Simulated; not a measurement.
## HfC (Fm-3m): stress along the axis against strain, fitted and tested on a withheld row

The database entry behind the starting cell differs from later determinations by our own check (about 0.2 % long), so it need not match the best structure at ambient conditions.

System: HfC (Fm-3m), 1 C and 1 Hf in the cell. From the study “HfC (Fm-3m): modes against uniaxial strain along [001]”.

Method: DFT PBEsol, scalar-relativistic, plane waves, PAW; PAW set soft_1. Settings shared by all rows: cutoff 420 eV, 16×16×16 k-mesh. Spin-orbit coupling is left out, which can matter for the heavy elements here. The PAW files were made for PBE; the program adapts parts of them to the functional of the run, but their partial waves stay those of PBE, an approximation that was not tested in this session. Only the zone centre was solved, so an instability at another wavevector cannot show here.

Stress is positive in compression; energies are extrapolated to zero smearing, and E0 is that at rest; the edges not held and the atoms are relaxed in each cell; all runs use 16×16×16 k points and Methfessel-Paxton smearing of 0.2 eV.

Results; the value marked ? is withheld:

| strain (%) | stress along the axis (GPa) |
| --- | --- |
| -4 | 24.64 |
| -3 | 17.54 |
| -2 | 11.08 |
| -1 | 5.26 |
| 0 | 0.00 |
| 1 | -4.76 |
| 2 | ? |
| 3 | -12.93 |
| 4 | -16.39 |

**Question.** Fit the rows given and predict the stress along the axis at strain = 2 %.

**Law.** Hooke's law makes the stress proportional to the strain at first, and higher-order elasticity bends the line, so a cubic is fitted; stress is positive in compression. In symbols, σ = c0 + c1 x + c2 x² + c3 x³, x in %, with stress along the axis in GPa.

**Fit.** Least squares on 8 rows gives c0 = -0.011122, c1 = -5.005, c2 = 0.25816 and c3 = -0.0077864.

| strain (%) | computed | fit | computed − fit |
| --- | --- | --- | --- |
| -4 | 24.64 | 24.638 | 0.002 |
| -3 | 17.54 | 17.538 | 0.002 |
| -2 | 11.08 | 11.094 | -0.014 |
| -1 | 5.26 | 5.260 | 0.000 |
| 0 | 0.00 | -0.011 | 0.011 |
| 1 | -4.76 | -4.766 | 0.006 |
| 3 | -12.93 | -12.913 | -0.017 |
| 4 | -16.39 | -16.399 | 0.009 |

The slope at zero strain gives a Young’s modulus of −100 c1 = 500 GPa along [001].

**Prediction.** At strain = 2 % the law predicts -9.051 GPa. The computed value is -9.06 GPa, 0.009 below the prediction (0.1 % of it). The row lies between fitted rows, so this is an interpolation. The miss is about equal to the rms residual of the fit, 0.010.

Wall times in the study that this comes from, which may hold more runs than are used here (PBEsol, HfC, 2 atoms, k-mesh 16×16×16, cutoff 420 eV), all on 4 threads of Arm Neoverse V1, shared host:

| run | runs | wall time |
| --- | --- | --- |
| cell relaxation | 10 | 5.5 to 13 s each |
| DFPT phonons | 9 | 16 to 43 s each |

[Hosts, paths, dates, database ids (printed as entryN), source tags and the programs' standing remarks are cut or masked in the printed files.]
